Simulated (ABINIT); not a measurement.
# YOF (P4/nmm): a self-consistent loop beyond G0W0, cycle by cycle

Aim: iterate the self-energy on YOF (P4/nmm) and follow the gap from cycle to cycle.

Method: LDA and many-body steps on it, plane waves, in ABINIT 10.8.3.

Report form: the programs' logs are mostly left out.

### Step 1. Set-up

The structure is tetragonal, space group P4/nmm (No. 129). The conventional cell has a = 3.832 Å, b = 3.832 Å, c = 5.447 Å, α = 90.00°, β = 90.00°, γ = 90.00°. Nearest to Y lie 4 O at 2.24 Å and 4 F at 2.48 Å. Nearest to O lie 4 Y at 2.24 Å. F has 4 Y at 2.48 Å nearest. Farther neighbours and most contacts between anions are not listed.

The cell and positions are those that the Materials Project relaxed with its own functionals (PBE, PBE+U or r2SCAN), kept fixed.

### Step 2. Empty states on the mesh, 4×4×2 mesh, 106 bands

This step: ABINIT 10.8.3; DFT, LDA, plane waves, norm-conserving pseudopotentials.

The sums over transitions need many empty states on a uniform mesh; this step solves for them.

File run.abi:

```
acell 3*1.0 Angstrom
rprim 
  3.832268950000 0.000000000000 0.000000000000
  0.000000000000 3.832268950000 0.000000000000
  0.000000000000 0.000000000000 5.446658780000
ntypat 3
znucl 39 8 9
natom 6
typat 1 1 2 2 3 3
xred 
  0.500000000000 0.000000000000 0.711475520000
  0.000000000000 0.500000000000 0.288524480000
  0.000000000000 0.000000000000 0.500000000000
  0.500000000000 0.500000000000 0.500000000000
  0.500000000000 0.500000000000 0.000000000000
  0.000000000000 0.000000000000 0.000000000000
pp_dirpath "pseudos"
pseudos "Y.upf, O.upf, F.upf"
ecut 36
ngkpt 4 4 2
nshiftk 1
shiftk 0 0 0
kptopt 1
chksymbreak 0
iscf -2
irdden 1
istwfk *1
nband 106
nbdbuf 8
tolwfr 1e-09
nstep 60
prtvol 0
indata_prefix "in"
outdata_prefix "out"
tmpdata_prefix "tmp"
```

Started as:

```
$ OMP_NUM_THREADS=1 mpirun -n 4 abinit run.abi > log
```

Wall time 44 s (4 MPI ranks of Arm Neoverse V2, shared host); peak memory 0.4 GiB; 2.9 min of CPU time.

Numbers from this step:

```yaml
gap: 4.823 eV
k_of_the_valence_top: 0.25, 0.25, 0.5
k_of_the_conduction_bottom: 0, 0, 0
least_direct_gap: 5.073 eV
k_points_computed: 12
lowest_point_of_the_top_converged_band_above_the_valence_top: 47.07 eV
```

On this mesh the gap is 4.823 eV.

The density comes from a self-consistent run that is not shown.

### Step 3. Screening, 4×4×2 mesh, 98 bands, screening to 130.6 eV

The RPA dielectric matrix is built and inverted for each q.

This step: RPA screening on LDA, plane waves, norm-conserving pseudopotentials.

run.abi, as its differences from that of step 2:

```diff
@@ -24,10 +24,11 @@
 chksymbreak 0
-iscf -2
-irdden 1
 istwfk *1
-nband 106
-nbdbuf 8
-tolwfr 1e-09
-nstep 60
-prtvol 0
+occopt 1
+irdwfk 1
+optdriver 3
+nband 98
+ecuteps 4.8
+inclvkb 2
+awtr 1
+symchi 1
 indata_prefix "in"
```

Wall time 76 s (4 MPI ranks); peak memory 1.7 GiB; 5 min of CPU time.

Numbers from this step:

- ε∞ with local fields, on this mesh, along the program's q direction: 3.273
- the same without local fields: 3.618
- plasma frequency: 28.76 eV
- plane waves in the screening matrix: 263

Local fields lower ε∞ by 10 %. On a Γ-centred mesh this coarse the value itself is usually too large, while a short band sum pulls it down.

### Step 4. G0W0

The self-energy is evaluated for the states that the input lists, and the levels follow from it, in one-shot runs by the linearised quasiparticle equation.

This step: G0W0 on LDA, plane waves, norm-conserving pseudopotentials.

run.abi, as its differences from that of step 3:

```diff
@@ -27,8 +27,17 @@
 irdwfk 1
-optdriver 3
+optdriver 4
 nband 98
+gwcalctyp 0
+ecutsigx 36
+symsigma 1
+nkptgw 2
+kptgw 
+  0.2500000000 0.2500000000 0.5000000000
+  0.0000000000 0.0000000000 0.0000000000
+bdgw 
+  23 26
+  23 26
 ecuteps 4.8
-inclvkb 2
-awtr 1
-symchi 1
+irdscr 1
+ppmodel 1
 indata_prefix "in"
```

Elapsed: 13 s, on 4 MPI ranks; peak memory 1.3 GiB; 50 s of CPU time.

Numbers from this step:

| Property | Result |
| --- | --- |
| G0W0 gap on the points computed | 6.640 eV |
| starting gap on the mesh | 4.823 eV |
| k of the valence top | 0.25, 0.25, 0.5 |
| k of the conduction bottom | 0, 0, 0 |
| Z at the valence top | 0.799 |
| Z at the conduction bottom | 0.866 |
| least direct G0W0 gap on the computed points | 6.910 eV |

The gap on the mesh goes from 4.82 eV to 6.64 eV, a correction of +1.82 eV.

### Step 5. evGW0, cycle 1

This step: evGW0 on LDA, plane waves, norm-conserving pseudopotentials.

run.abi, as its differences from that of step 4:

```diff
@@ -29,12 +29,32 @@
 nband 98
-gwcalctyp 0
+gwcalctyp 10
 ecutsigx 36
 symsigma 1
-nkptgw 2
+nkptgw 12
 kptgw 
+  0.0000000000 0.0000000000 0.0000000000
+  0.2500000000 0.0000000000 0.0000000000
+  0.5000000000 0.0000000000 0.0000000000
+  0.2500000000 0.2500000000 0.0000000000
+  0.5000000000 0.2500000000 0.0000000000
+  0.5000000000 0.5000000000 0.0000000000
+  0.0000000000 0.0000000000 0.5000000000
+  0.2500000000 0.0000000000 0.5000000000
+  0.5000000000 0.0000000000 0.5000000000
   0.2500000000 0.2500000000 0.5000000000
-  0.0000000000 0.0000000000 0.0000000000
+  0.5000000000 0.2500000000 0.5000000000
+  0.5000000000 0.5000000000 0.5000000000
 bdgw 
-  23 26
-  23 26
+  13 30
+  13 30
+  13 30
+  13 30
+  13 30
+  13 30
+  13 30
+  13 30
+  13 30
+  13 30
+  13 30
+  13 30
 ecuteps 4.8
```

Elapsed: 5 min, on 4 MPI ranks; peak memory 2.3 GiB.

Numbers from this step:

* quasiparticle gap on the mesh: 6.968 eV
* gap of the density functional on the mesh: 4.823 eV
* k of the valence top: 0.25, 0.25, 0.5
* k of the conduction bottom: 0, 0, 0
* Z at the valence top: 0.799
* Z at the conduction bottom: 0.866
* least direct quasiparticle gap on the computed points: 7.241 eV

Against G0W0 in ABINIT (4×4×2 mesh, 98 bands, screening to 130.6 eV, Godby-Needs plasmon pole), the gap moves by +0.328 eV. This first cycle still uses the starting levels; it takes the full correction, at all points of the mesh, and its linearised value is 6.640 eV.

### Step 6. evGW0, cycle 2

The corrected levels of the last cycle go back in.

run.abi, as its differences from that of step 5:

```diff
@@ -62,2 +62,3 @@
 ppmodel 1
+irdqps 1
 indata_prefix "in"
```

Elapsed: 5 min, on 4 MPI ranks; peak memory 2.3 GiB.

This step gave:

```
quasiparticle gap on the mesh                         : 6.886 eV
gap of the density functional on the mesh             : 4.823 eV
k of the valence top                                  : 0.25, 0.25, 0.5
k of the conduction bottom                            : 0, 0, 0
least direct quasiparticle gap on the computed points : 7.154 eV
```

Against the cycle before, the gap moves by −0.082 eV.

### Step 7. evGW0, cycle 3

run.abi is that of step 6.

Wall time 5 min (4 MPI ranks); peak memory 2.3 GiB; 20 min of CPU time.

This step gave:

| Item | Value |
| --- | --- |
| quasiparticle gap on the mesh | 6.883 eV |
| gap of the density functional on the mesh | 4.823 eV |
| k of the valence top | 0.25, 0.25, 0.5 |
| k of the conduction bottom | 0, 0, 0 |
| least direct quasiparticle gap on the computed points | 7.153 eV |

Against the cycle before, the gap moves by −0.003 eV.

### Step 8. Screening, 4×4×2 mesh, 98 bands, screening to 130.6 eV

This step: RPA screening on LDA, plane waves, norm-conserving pseudopotentials.

File run.abi:

```
acell 3*1.0 Angstrom
rprim 
  3.832268950000 0.000000000000 0.000000000000
  0.000000000000 3.832268950000 0.000000000000
  0.000000000000 0.000000000000 5.446658780000
ntypat 3
znucl 39 8 9
natom 6
typat 1 1 2 2 3 3
xred 
  0.500000000000 0.000000000000 0.711475520000
  0.000000000000 0.500000000000 0.288524480000
  0.000000000000 0.000000000000 0.500000000000
  0.500000000000 0.500000000000 0.500000000000
  0.500000000000 0.500000000000 0.000000000000
  0.000000000000 0.000000000000 0.000000000000
pp_dirpath "pseudos"
pseudos "Y.upf, O.upf, F.upf"
ecut 36
ngkpt 4 4 2
nshiftk 1
shiftk 0 0 0
kptopt 1
chksymbreak 0
istwfk *1
occopt 1
irdwfk 1
optdriver 3
nband 98
ecuteps 4.8
inclvkb 2
awtr 1
symchi 1
gwcalctyp 10
mbpt_sciss 2.704 eV
nqptdm 1
qptdm 
  0 0 0
indata_prefix "in"
outdata_prefix "out"
tmpdata_prefix "tmp"
```

Run time: 25 s. Hardware: 4 MPI ranks; peak memory 1.7 GiB; 1.7 min of CPU time.

This step gave:

```yaml
eps_infinity_with_local_fields_on_this_mesh_along_the_program_s_q_direction: 2.837
the_same_without_local_fields: 3.089
plasma_frequency: 28.76 eV
plane_waves_in_the_screening_matrix: 263
```

This screening uses the functional's bands under a rigid shift, the mean opening of the cycle before.

### Step 9. Screening, 4×4×2 mesh, 98 bands, screening to 130.6 eV

This step: RPA screening on LDA from quasiparticle energies, plane waves, norm-conserving pseudopotentials.

run.abi, as its differences from that of step 8:

```diff
@@ -33,7 +33,17 @@
 symchi 1
+irdqps 1
 gwcalctyp 10
-mbpt_sciss 2.704 eV
-nqptdm 1
+nqptdm 11
 qptdm 
-  0 0 0
+  0.2500000000 0.0000000000 0.0000000000
+  0.5000000000 0.0000000000 0.0000000000
+  0.2500000000 0.2500000000 0.0000000000
+  0.5000000000 0.2500000000 0.0000000000
+  0.5000000000 0.5000000000 0.0000000000
+  0.0000000000 0.0000000000 0.5000000000
+  0.2500000000 0.0000000000 0.5000000000
+  0.5000000000 0.0000000000 0.5000000000
+  0.2500000000 0.2500000000 0.5000000000
+  0.5000000000 0.2500000000 0.5000000000
+  0.5000000000 0.5000000000 0.5000000000
 indata_prefix "in"
```

File mrgscr.stdin:

```
2
merged
q0_SCR
out_SCR
1
```

Started as:

```
$ OMP_NUM_THREADS=1 mpirun -n 4 abinit run.abi > log; mrgscr < mrgscr.stdin
```

Wall time 55 s (4 MPI ranks); peak memory 1.6 GiB; 3.7 min of CPU time.

This step gave:

* plasma frequency: 28.76 eV
* plane waves in the screening matrix: 263

This screening reads the quasiparticle levels of the cycle before.

### Step 10. evGW, cycle 1

This step: evGW on LDA, plane waves, norm-conserving pseudopotentials.

run.abi, as its differences from that of step 9:

```diff
@@ -27,12 +27,10 @@
 irdwfk 1
-optdriver 3
+optdriver 4
 nband 98
-ecuteps 4.8
-inclvkb 2
-awtr 1
-symchi 1
-irdqps 1
 gwcalctyp 10
-nqptdm 11
-qptdm 
+ecutsigx 36
+symsigma 1
+nkptgw 12
+kptgw 
+  0.0000000000 0.0000000000 0.0000000000
   0.2500000000 0.0000000000 0.0000000000
@@ -48,2 +46,19 @@
   0.5000000000 0.5000000000 0.5000000000
+bdgw 
+  13 30
+  13 30
+  13 30
+  13 30
+  13 30
+  13 30
+  13 30
+  13 30
+  13 30
+  13 30
+  13 30
+  13 30
+ecuteps 4.8
+irdscr 1
+ppmodel 1
+irdqps 1
 indata_prefix "in"
```

Started as:

```
$ OMP_NUM_THREADS=1 mpirun -n 4 abinit run.abi > log
```

Wall time 5 min (4 MPI ranks); peak memory 2.3 GiB.

This step gave:

```
quasiparticle gap on the mesh                         : 7.332 eV
gap of the density functional on the mesh             : 4.823 eV
k of the valence top                                  : 0.25, 0.25, 0.5
k of the conduction bottom                            : 0, 0, 0
least direct quasiparticle gap on the computed points : 7.599 eV
```

Against G0W0 in ABINIT (4×4×2 mesh, 98 bands, screening to 130.6 eV, Godby-Needs plasmon pole), the gap moves by +0.692 eV.

### Step 11. Screening, 4×4×2 mesh, 98 bands, screening to 130.6 eV

This step: RPA screening on LDA, plane waves, norm-conserving pseudopotentials.

File run.abi:

```
acell 3*1.0 Angstrom
rprim 
  3.832268950000 0.000000000000 0.000000000000
  0.000000000000 3.832268950000 0.000000000000
  0.000000000000 0.000000000000 5.446658780000
ntypat 3
znucl 39 8 9
natom 6
typat 1 1 2 2 3 3
xred 
  0.500000000000 0.000000000000 0.711475520000
  0.000000000000 0.500000000000 0.288524480000
  0.000000000000 0.000000000000 0.500000000000
  0.500000000000 0.500000000000 0.500000000000
  0.500000000000 0.500000000000 0.000000000000
  0.000000000000 0.000000000000 0.000000000000
pp_dirpath "pseudos"
pseudos "Y.upf, O.upf, F.upf"
ecut 36
ngkpt 4 4 2
nshiftk 1
shiftk 0 0 0
kptopt 1
chksymbreak 0
istwfk *1
occopt 1
irdwfk 1
optdriver 3
nband 98
ecuteps 4.8
inclvkb 2
awtr 1
symchi 1
gwcalctyp 10
mbpt_sciss 3.174 eV
nqptdm 1
qptdm 
  0 0 0
indata_prefix "in"
outdata_prefix "out"
tmpdata_prefix "tmp"
```

Elapsed: 25 s, on 4 MPI ranks; peak memory 1.7 GiB; 1.7 min of CPU time.

Numbers from this step:

| Item | Value |
| --- | --- |
| ε∞ with local fields, on this mesh, along the program's q direction | 2.780 |
| the same without local fields | 3.021 |
| plasma frequency | 28.76 eV |
| plane waves in the screening matrix | 263 |

This screening uses the functional's bands under a rigid shift, the mean opening of the cycle before.

### Step 12. Screening, 4×4×2 mesh, 98 bands, screening to 130.6 eV

This step: RPA screening on LDA from quasiparticle energies, plane waves, norm-conserving pseudopotentials.

run.abi, as its differences from that of step 11:

```diff
@@ -33,7 +33,17 @@
 symchi 1
+irdqps 1
 gwcalctyp 10
-mbpt_sciss 3.174 eV
-nqptdm 1
+nqptdm 11
 qptdm 
-  0 0 0
+  0.2500000000 0.0000000000 0.0000000000
+  0.5000000000 0.0000000000 0.0000000000
+  0.2500000000 0.2500000000 0.0000000000
+  0.5000000000 0.2500000000 0.0000000000
+  0.5000000000 0.5000000000 0.0000000000
+  0.0000000000 0.0000000000 0.5000000000
+  0.2500000000 0.0000000000 0.5000000000
+  0.5000000000 0.0000000000 0.5000000000
+  0.2500000000 0.2500000000 0.5000000000
+  0.5000000000 0.2500000000 0.5000000000
+  0.5000000000 0.5000000000 0.5000000000
 indata_prefix "in"
```

mrgscr.stdin is that of step 9.

Started as:

```
$ OMP_NUM_THREADS=1 mpirun -n 4 abinit run.abi > log; mrgscr < mrgscr.stdin
```

The job ended after 55 s (4 MPI ranks; peak memory 1.6 GiB; 3.7 min of CPU time).

Numbers from this step:

```
plasma frequency                    : 28.76 eV
plane waves in the screening matrix : 263
```

This screening reads the quasiparticle levels of the cycle before.

### Step 13. evGW, cycle 2

This step: evGW on LDA, plane waves, norm-conserving pseudopotentials.

run.abi, as its differences from that of step 12:

```diff
@@ -27,12 +27,10 @@
 irdwfk 1
-optdriver 3
+optdriver 4
 nband 98
-ecuteps 4.8
-inclvkb 2
-awtr 1
-symchi 1
-irdqps 1
 gwcalctyp 10
-nqptdm 11
-qptdm 
+ecutsigx 36
+symsigma 1
+nkptgw 12
+kptgw 
+  0.0000000000 0.0000000000 0.0000000000
   0.2500000000 0.0000000000 0.0000000000
@@ -48,2 +46,19 @@
   0.5000000000 0.5000000000 0.5000000000
+bdgw 
+  13 30
+  13 30
+  13 30
+  13 30
+  13 30
+  13 30
+  13 30
+  13 30
+  13 30
+  13 30
+  13 30
+  13 30
+ecuteps 4.8
+irdscr 1
+ppmodel 1
+irdqps 1
 indata_prefix "in"
```

Started as:

```
$ OMP_NUM_THREADS=1 mpirun -n 4 abinit run.abi > log
```

It took 5.2 min on 4 MPI ranks; peak memory 2.3 GiB; 21 min of CPU time.

Numbers from this step:

```yaml
quasiparticle_gap_on_the_mesh: 7.380 eV
gap_of_the_density_functional_on_the_mesh: 4.823 eV
k_of_the_valence_top: 0.25, 0.25, 0.5
k_of_the_conduction_bottom: 0, 0, 0
least_direct_quasiparticle_gap_on_the_computed_points: 7.647 eV
```

Against the cycle before, the gap moves by +0.048 eV.

### Step 14. Screening, 4×4×2 mesh, 98 bands, screening to 130.6 eV

This step: RPA screening on LDA, plane waves, norm-conserving pseudopotentials.

File run.abi:

```
acell 3*1.0 Angstrom
rprim 
  3.832268950000 0.000000000000 0.000000000000
  0.000000000000 3.832268950000 0.000000000000
  0.000000000000 0.000000000000 5.446658780000
ntypat 3
znucl 39 8 9
natom 6
typat 1 1 2 2 3 3
xred 
  0.500000000000 0.000000000000 0.711475520000
  0.000000000000 0.500000000000 0.288524480000
  0.000000000000 0.000000000000 0.500000000000
  0.500000000000 0.500000000000 0.500000000000
  0.500000000000 0.500000000000 0.000000000000
  0.000000000000 0.000000000000 0.000000000000
pp_dirpath "pseudos"
pseudos "Y.upf, O.upf, F.upf"
ecut 36
ngkpt 4 4 2
nshiftk 1
shiftk 0 0 0
kptopt 1
chksymbreak 0
istwfk *1
occopt 1
irdwfk 1
optdriver 3
nband 98
ecuteps 4.8
inclvkb 2
awtr 1
symchi 1
gwcalctyp 10
mbpt_sciss 3.224 eV
nqptdm 1
qptdm 
  0 0 0
indata_prefix "in"
outdata_prefix "out"
tmpdata_prefix "tmp"
```

It took 26 s on 4 MPI ranks; peak memory 1.7 GiB; 1.7 min of CPU time.

Numbers from this step:

```yaml
eps_infinity_with_local_fields_on_this_mesh_along_the_program_s_q_direction: 2.774
the_same_without_local_fields: 3.014
plasma_frequency: 28.76 eV
plane_waves_in_the_screening_matrix: 263
```

This screening uses the functional's bands under a rigid shift, the mean opening of the cycle before.

### Step 15. Screening, 4×4×2 mesh, 98 bands, screening to 130.6 eV

This step: RPA screening on LDA from quasiparticle energies, plane waves, norm-conserving pseudopotentials.

run.abi, as its differences from that of step 14:

```diff
@@ -33,7 +33,17 @@
 symchi 1
+irdqps 1
 gwcalctyp 10
-mbpt_sciss 3.224 eV
-nqptdm 1
+nqptdm 11
 qptdm 
-  0 0 0
+  0.2500000000 0.0000000000 0.0000000000
+  0.5000000000 0.0000000000 0.0000000000
+  0.2500000000 0.2500000000 0.0000000000
+  0.5000000000 0.2500000000 0.0000000000
+  0.5000000000 0.5000000000 0.0000000000
+  0.0000000000 0.0000000000 0.5000000000
+  0.2500000000 0.0000000000 0.5000000000
+  0.5000000000 0.0000000000 0.5000000000
+  0.2500000000 0.2500000000 0.5000000000
+  0.5000000000 0.2500000000 0.5000000000
+  0.5000000000 0.5000000000 0.5000000000
 indata_prefix "in"
```

mrgscr.stdin is that of step 12.

Started as:

```
$ OMP_NUM_THREADS=1 mpirun -n 4 abinit run.abi > log; mrgscr < mrgscr.stdin
```

Run time: 54 s. Hardware: 4 MPI ranks; peak memory 1.6 GiB.

This step gave:

```
plasma frequency                    : 28.76 eV
plane waves in the screening matrix : 263
```

This screening reads the quasiparticle levels of the cycle before.

### Step 16. evGW, cycle 3

This step: evGW on LDA, plane waves, norm-conserving pseudopotentials.

run.abi, as its differences from that of step 15:

```diff
@@ -27,12 +27,10 @@
 irdwfk 1
-optdriver 3
+optdriver 4
 nband 98
-ecuteps 4.8
-inclvkb 2
-awtr 1
-symchi 1
-irdqps 1
 gwcalctyp 10
-nqptdm 11
-qptdm 
+ecutsigx 36
+symsigma 1
+nkptgw 12
+kptgw 
+  0.0000000000 0.0000000000 0.0000000000
   0.2500000000 0.0000000000 0.0000000000
@@ -48,2 +46,19 @@
   0.5000000000 0.5000000000 0.5000000000
+bdgw 
+  13 30
+  13 30
+  13 30
+  13 30
+  13 30
+  13 30
+  13 30
+  13 30
+  13 30
+  13 30
+  13 30
+  13 30
+ecuteps 4.8
+irdscr 1
+ppmodel 1
+irdqps 1
 indata_prefix "in"
```

Started as:

```
$ OMP_NUM_THREADS=1 mpirun -n 4 abinit run.abi > log
```

Run time: 5.1 min. Hardware: 4 MPI ranks; peak memory 2.3 GiB.

This step gave:

```
quasiparticle gap on the mesh                         : 7.384 eV
gap of the density functional on the mesh             : 4.823 eV
k of the valence top                                  : 0.25, 0.25, 0.5
k of the conduction bottom                            : 0, 0, 0
least direct quasiparticle gap on the computed points : 7.651 eV
```

Against the cycle before, the gap moves by +0.004 eV.

### Step 17. Side by side

Times are wall times on 4 MPI ranks of Arm Neoverse V2, shared host, good to a factor of about two. A run's time includes the screening step that it read.

```
           run   mesh  bands  screening cutoff (eV)  DFT gap (eV)  gap on the mesh (eV)  direct (eV)  ε∞ used     time
          G0W0  4×4×2     98                  130.6         4.823                 6.640        6.910     3.27     88 s
evGW0, cycle 1  4×4×2     98                  130.6         4.823                 6.968        7.241     3.27  6.3 min
evGW0, cycle 2  4×4×2     98                  130.6         4.823                 6.886        7.154     3.27  6.3 min
evGW0, cycle 3  4×4×2     98                  130.6         4.823                 6.883        7.153     3.27  6.3 min
 evGW, cycle 1  4×4×2     98                  130.6         4.823                 7.332        7.599     2.84  6.4 min
 evGW, cycle 2  4×4×2     98                  130.6         4.823                 7.380        7.647     2.78  6.5 min
 evGW, cycle 3  4×4×2     98                  130.6         4.823                 7.384        7.651     2.77  6.5 min
```

### Step 18. Outcome

| Property | Result |
| --- | --- |
| G0W0 | 6.640 eV |
| evGW0, cycle 1 | 6.968 eV |
| evGW0, cycle 2 | 6.886 eV |
| evGW0, cycle 3 | 6.883 eV |
| evGW, cycle 1 | 7.332 eV |
| evGW, cycle 2 | 7.380 eV |
| evGW, cycle 3 | 7.384 eV |
| known limits | not at the basis limit; no spin-orbit coupling; coarse k mesh |

In words: Only the bands that the input lists are updated; the others, empty or deep, keep the functional's energies or take a rigid shift. The evGW loop starts from the last levels of evGW0, so its cycles and time come on top of those. evGW0 ends at 6.88 eV, +0.24 eV from G0W0, after 3 cycles that took 15 min beside the first screening; the last moved the gap by 0.003 eV. evGW ends at 7.38 eV, +0.74 eV from G0W0, after 3 cycles that took 19 min beside the first screening; the last moved the gap by 0.004 eV. The first cycle of evGW0 takes the full correction, without the factor Z, so it overshoots the one-shot value. Bands and cutoff are finite, so the gap is not at the basis limit. The miss can reach some tenths of an eV and take either sign; the mesh is an error of its own. The 4×4×2 mesh is coarse for this cell, which bears on the long-range parts of exchange and screening. In the updated screening the q = 0 part is built from Kohn-Sham bands under a rigid shift, the other q from the quasiparticle levels. The many-body steps are scalar-relativistic: spin-orbit coupling is not in them.

[Paths, hosts, dates, memory and timing lines, banners, echoed tables and standing remarks are left out of the program output.]

[Logs are printed without paths, hosts, clocks, repeated set-up lines and the standing remarks that a program may print on its own settings, such as how far it seeks lower states.]

[Runs of the session that timed out or met a known fault of the program may be left out.]

[Hosts, paths, dates, database ids (printed as entryN), source tags and the programs' standing remarks are cut or masked in the printed files.]

[G0W0 gaps are taken among the corrected bands and points alone; a level outside them can change the order at an edge.]

[Where the unnamed code stands beside ABINIT at settings called matched, ABINIT's density can come from a denser mesh and the files from another edition; pairs whose starting gaps differed by over 0.03 eV were left out, so agreement reads better than it is.]
